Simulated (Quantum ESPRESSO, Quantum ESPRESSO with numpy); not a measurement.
## AlP: pressure against V/V0, fitted and tested on a withheld row

The database entry behind the starting cell differs from later determinations by our own check (0.1 to 0.3 % short, probably kX units), so it need not match the best structure at ambient conditions.

System: AlP, 1 Al and 1 P in the cell, space group F-43m. Cell as run: a = 3.894, b = 3.894, c = 3.894 Å, angles 60.0, 60.0, 60.0°, 2 atoms. From the study “AlP: band edges against volume”.

Method: DFT PBE, scalar-relativistic, plane waves, PseudoDojo norm-conserving pseudopotentials, table sr-pbe-0.4.1-standard (Quantum ESPRESSO 7.5). Settings shared by all rows: cutoff 44 Ry, 8×8×8 k-mesh. A parabola through the 5 volumes nearest rest with the conduction minimum at X gives dE_g/dlnV = 1.88 eV at V/V0 = 1, and the pressures give a bulk modulus of 83 GPa there, so the gap moves by -23 meV/GPa. Semilocal functionals usually give gaps that are too small, and light masses that are too light along with them. Without spin–orbit coupling the valence top is threefold; the coupling would split off one band and change the heavy-hole masses.

Symmetry fixes shape and sites; hole masses are thermal values and scatter by a few per cent.

Results; the value marked ? is withheld:

```csv
V/V0,pressure (GPa)
0.88,13.69
0.91,9.44
0.94,5.80
0.96,3.66
0.98,1.74
1,0.00
1.02,?
1.04,-2.98
1.06,-4.25
```

Fit the rows given and predict the pressure at V/V0 = 1.02.

**Law.** The bulk modulus is B = −dP/d ln V, and it changes with volume, so the pressure is fitted as a parabola in u = ln(V/0.98). In symbols, P = c0 + c1 u + c2 u², with pressure in GPa.

**Fit.** Least squares on 8 rows gives c0 = 1.7211, c1 = -90.589 and c2 = 189.086.

```csv
V/V0,u,computed,fit,computed − fit
0.88,-0.10763,13.69,13.662,0.028
0.91,-0.074108,9.44,9.473,-0.033
0.94,-0.041673,5.80,5.825,-0.025
0.96,-0.020619,3.66,3.669,-0.009
0.98,0,1.74,1.721,0.019
1,0.020203,0.00,-0.032,0.032
1.04,0.059423,-2.98,-2.994,0.014
1.06,0.078472,-4.25,-4.223,-0.027
```

At V = 0.98, where u = 0, the slope gives B = −dP/d ln V = 90.6 GPa. The fit crosses zero pressure at u = 0.0198, V = 0.9996.

**Prediction.** At V/V0 = 1.02, u = 0.040005, so the law predicts -1.600 GPa. The computed value is -1.56 GPa, 0.040 above the prediction. The row lies between fitted rows, so this is an interpolation. The miss is 1.6 times the rms residual of the fit, 0.025.

Wall times in the study that this comes from, which may hold more runs than are used here (Quantum ESPRESSO's pw.x, PBE, AlP, 2 atoms, cutoff 44 Ry), all on 4 MPI ranks of Intel Xeon at 2.50GHz (Skylake/Cascade Lake), shared host:

| run | k-mesh | dense mesh | runs | wall time |
| --- | --- | --- | --- | --- |
| SCF | 6×6×6 | – | 1 | 3.6 s |
| cell relaxation | 8×8×8 | – | 1 | 21 s |
| SCF | 8×8×8 | – | 10 | 4.9 to 6.5 s each |
| states at fixed density | 16×16×16 | 16×16×16 | 7 | 14 to 17 s each |
| bands at fixed density | – | – | 18 | 5.9 to 14 s each |
| states at fixed density | 14×14×14 | 14×14×14 | 2 | 12 to 13 s each |

Each time is that of one step. Some steps read the files of earlier runs, which need not all be listed here.

[Launcher and loader lines and one remark on files are left out of these logs.]

[Logs are printed without paths, hosts, clocks, repeated set-up lines and the standing remarks that a program may print on its own settings, such as how far it seeks lower states.]

[Hosts, paths, dates, database ids (printed as entryN), source tags and the programs' standing remarks are cut or masked in the printed files.]
